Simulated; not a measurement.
# The vacancy V_B in BP (F-43m) at charge −3, part 2 of 2

One charge state (−3) of a vacancy in BP (F-43m), run in a cell of 54 host atoms with 1 B taken out.

Plane-wave PAW DFT, r2SCAN; relaxation and single points of a defect supercell at fixed charge in a uniform background.

So far: Starting point; Geometry, r2SCAN.

### 3. Single point on the relaxed structure

Level of this step: plane-wave PAW DFT, r2SCAN; single point of a charged defect supercell on the structure relaxed with r2SCAN; PAW set soft_1.

This run also reports how far each state near the gap is spread.

The input, qm3.point/input.yaml:

```yaml
crystal:
  checkpoint: "../qm3.relax.run"
  host: checkpoint
total_charge: -3
basis:
  ecutwfc: 500
  xc_grid: 2
hamiltonian:
  xc: r2scan
  pseudopotentials: { kind: paw, paw: { folder: soft_1 } }
kpoints:
  mp_grid: { grid: [2, 2, 2], shift: [0.5, 0.5, 0.5] }
scf:
  occupations: { method: fixed }
  max_iter: 60
output:
  forces: true
  eigenvalues: true
  charged_corrections:
    epsilon: 9.31
    static_epsilon: 9.42
    defect_position: [0.666667, 0.333333, 0.666667]
  eigenstates: { localisation: true }
  populations: true
checkpoint:
  read: "../qm3.relax.run"
  write: "../qm3.point.run"
  compress: false
  write_wavefunctions: false
  write_every: 100000
```

On the command line:

```console
$ dft run input.yaml --threads 4 --pin off --max-ram 7536MiB --backend cpu --events-out ev --progress --plain --runs-dir out
```

Numbers of over 12 decimals in the logs are rounded to 6 here.

Log:

```text
[...]
crystal.checkpoint: the structure is that of <dir>, a `relax` run, at its step 5: its result, under r2scan at a charge of -3 e; 53 atoms read, 0 with a starting moment; crystal.structure_sha256 for this input is
[...]
Crystal: 53 atoms, lattice volume = 575.102 Å³
Basis set: ecut = 500 eV, 14553 PW (Γ), exchange–correlation on 144×144×144 points (8 copies of the dense FFT grid, shifted against one another)
Bands: 161, of which v1, the nominal top of the filled ones, is band 108 counted from 1 (107 counted from 0)
Symmetry: 1 space group operations
[...]
k-points: 4 of 8 (time reversal used)
[...]
SCF iter   1: F=—  HF=-24554.132565 eV  |F-HF|=—  |Δ(HF+E_count)|=         —  Δρ=9.92e-7  dr2=4.08e-9  dr2_τ=1.03e-10  ethr=6.01e-12  ⟨swp⟩=3.0  Hψ=1521  notcnv=0
[...]
SCF iter   2: F=-24554.132565 eV  HF=-24554.132565 eV  |F-HF|=1.39e-9  |Δ(HF+E_count)|=   2.17e-9  Δρ=6.19e-7  dr2=1.54e-9  dr2_τ=3.42e-11  ethr=1.89e-12  ⟨swp⟩=3.0  Hψ=1098  notcnv=0
SCF 1 converged in 2 iterations: F = -24554.132565 eV  dr2 = 1.54e-9
[...]
SCF converged after 2 iterations
Free energy (F): -24554.132565 eV
[...]
Internal energy: -24554.132565 eV  (E = F + TS)
E sigma→0 (E₀):  -24554.132565 eV
Fermi energy:    11.374561 eV
[...]
--- Forces (eV/Å), atoms counted from 1 ---
  atom   1  B      0.00272289     0.00560932     0.00003758
  atom   2  P      0.00376010     0.00551135    -0.00349538
  [... 8 atoms left out ...]
  atom  11  B      0.00122224    -0.00144494    -0.00054661
  [... 10 atoms left out ...]
  atom  22  P     -0.00046074    -0.01773425     0.00661398
  [... 1 atom left out ...]
  atom  24  P     -0.00140530     0.00087190     0.00667543
  [... 3 atoms left out ...]
  atom  28  P      0.00029327    -0.01043741    -0.00085395
  atom  29  B      0.00453656     0.00287266     0.00206895
  [... 10 atoms left out ...]
  atom  40  P     -0.00030502    -0.00354171     0.00092259
  atom  41  B     -0.00093863     0.00517069    -0.00369968
  [... 1 atom left out ...]
  atom  43  B      0.00651465     0.00396505     0.00665289
  [... 1 atom left out ...]
  atom  45  B      0.00042562     0.00306583    -0.00058607
  [... 6 atoms left out ...]
  atom  52  B     -0.00049228     0.00116335    -0.00132992
  [... 1 atom left out ...]
  max |Σ_I F_I| component: 5.84e-4 eV/Å
--- Charged-cell corrections in eV (Makov–Payne, q = -3.000 e, ε = 9.310 of the electrons, 9.420 with the ions) ---
[...]
E_corr1          = +2.417349  (monopole, q²α_M/2εL)
  F Makov-Payne    = n/a  (the rows are of the electrons' constant alone; dft place-levels tells what screens the charge)
[...]
--- Band table (eV) ---
[...]
[... further k-points left out ...]
--- Löwdin populations: 53 sites ---
  site symbol       q [e]
     0      B      3.7339
     1      P      4.2618
  [... 8 atoms left out ...]
    10      B      3.7356
  [... 10 atoms left out ...]
    21      P      4.6812
  [... 1 atom left out ...]
    23      P      4.6833
  [... 3 atoms left out ...]
    27      P      4.6839
    28      B      3.7372
  [... 10 atoms left out ...]
    39      P      4.6836
    40      B      3.7375
  [... 1 atom left out ...]
    42      B      3.7354
  [... 1 atom left out ...]
    44      B      3.7372
  [... 6 atoms left out ...]
    51      B      3.7355
  [... 1 atom left out ...]
  spilling = 0.009476 (of n_electrons = 216.000000)
```

Run time: 22 s. Hardware: 4 threads of Arm Neoverse V1, shared host; peak memory 2.4 GiB; 86 s of CPU time.

From eigenstates.tsv, first k-point; energies on the run's zero. The participation number counts the atoms that a state is spread over, of 53; bands count from 0.

```tsv
spin	band	energy (eV)	occupation	participation	largest share on	share
both	102	9.045	2.00	37.7	P22	0.05
both	103	9.709	2.00	45.0	P28	0.04
both	104	9.710	2.00	45.0	P24	0.03
both	105	10.751	2.00	8.2	P22	0.31
both	106	11.374	2.00	10.3	P24	0.24
both	107	11.375	2.00	10.3	P28	0.25
both	108	12.053	0.00	51.1	P49	0.03
both	109	12.053	0.00	51.1	P8	0.03
both	110	12.085	0.00	49.2	P14	0.03
both	111	12.404	0.00	45.7	P10	0.03
both	112	12.404	0.00	45.7	P51	0.03
```

Under r2SCAN at the first k-point of a 2×2×2 shifted mesh, the highest filled state is spread over 10 of 53 atoms, and the lowest empty one, 0.68 eV above it, is spread over 51 of 53 atoms.

Valence electrons by atom (Löwdin), nearest atoms first, with the excess over far atoms of the same element, which can also hold differences between inequivalent host sites (the log counts sites from 0):

```tsv
atom	distance from the centre (Å)	electrons	excess
P22	1.73	4.681	0.417
P24	1.75	4.683	0.419
P28	1.75	4.684	0.420
P40	1.76	4.684	0.419
B29	3.08	3.737	-0.001
B41	3.08	3.737	-0.001
B45	3.08	3.737	-0.001
B43	3.08	3.735	-0.003
```

From the caveats of place-levels on the r2SCAN run of this state at a 2×2×2 shifted mesh, each cut to its opening words:

- charge −3: it parts from the run at its places by a charge that spreads by about 1.5 Å along one vector (1.3 Å or more is wide), by its potential at epsilon 9.31, taken [...]
- charge −3: a band-filling correction moves a carrier to the host's band edge, which changes its energy by -0.815 eV
- charge −3: its alignment with the host at atomic sites is doubtful: the mean over the far sites moves by +0.2747 eV from their farther parts to their nearer, more than [...]

### 4. Results

* charge: −3
* total moment: none, the run has no spin polarisation
* energy gained in the first finished relaxation of this state as set up: 2.27 eV, from the randomly displaced start
* largest displacement from the ideal sites: 0.18 Å
* atoms nearest to the centre: P 1.73, P 1.75, P 1.75, P 1.76, B 3.08, B 3.08, B 3.08, B 3.08, B 3.09, B 3.09, B 3.09, B 3.09, B 3.09, B 3.09 Å
* highest filled state at the first k-point: spread over 10 of 53 atoms
* lowest empty state at the first k-point: 0.68 eV above it, spread over 51 of 53 atoms

What this shows: At charge −3 the cell relaxes by 2.27 eV from its start (a figure that depends in part on that start) in its first finished relaxation; after the last one (r2SCAN) atoms stand up to 0.18 Å from the ideal sites; at the first k-point the highest filled state is spread over 10 of 53 atoms and the lowest empty one lies 0.68 eV above it. place-levels (r2SCAN) holds charge −3 at 0 μB (lowest) and 2 μB (0.60 eV over the lowest), and puts (−2/−3) at 1.27 eV (with band filling) (no change of the lowest state) above the valence top, with a gap of 1.27 eV. The energy fell by 2.270 eV from the randomly displaced start; against the sites as typed, P22 ends farthest off, by 0.18 Å, once the mean shift is taken out. Against a neutral run at the same places, place-levels reads the difference in charge as wide (1.48 Å where it is widest against the cell, wide from 1.32 Å); the carrier so read can be that of either run. Under r2SCAN at a 2×2×2 shifted mesh, the place-levels run that reads this state adds a band-filling term of -0.81 eV, which it does where it finds carriers beyond a band edge of the host. Limits: r2SCAN makes the gap too small and tends to spread out bound carriers.

[Logs are printed without paths, hosts, clocks, repeated set-up lines and the standing remarks that a program may print on its own settings, such as how far it seeks lower states.]

[Hosts, paths, dates, database ids (printed as entryN), source tags and the programs' standing remarks are cut or masked in the printed files.]

[A defect's name tells the site on which it was built; relaxed atoms can leave that site.]

[For some hosts the program warned that the k-mesh of the response run may be too coarse for force constants and the static dielectric constant; such warnings are not shown here.]
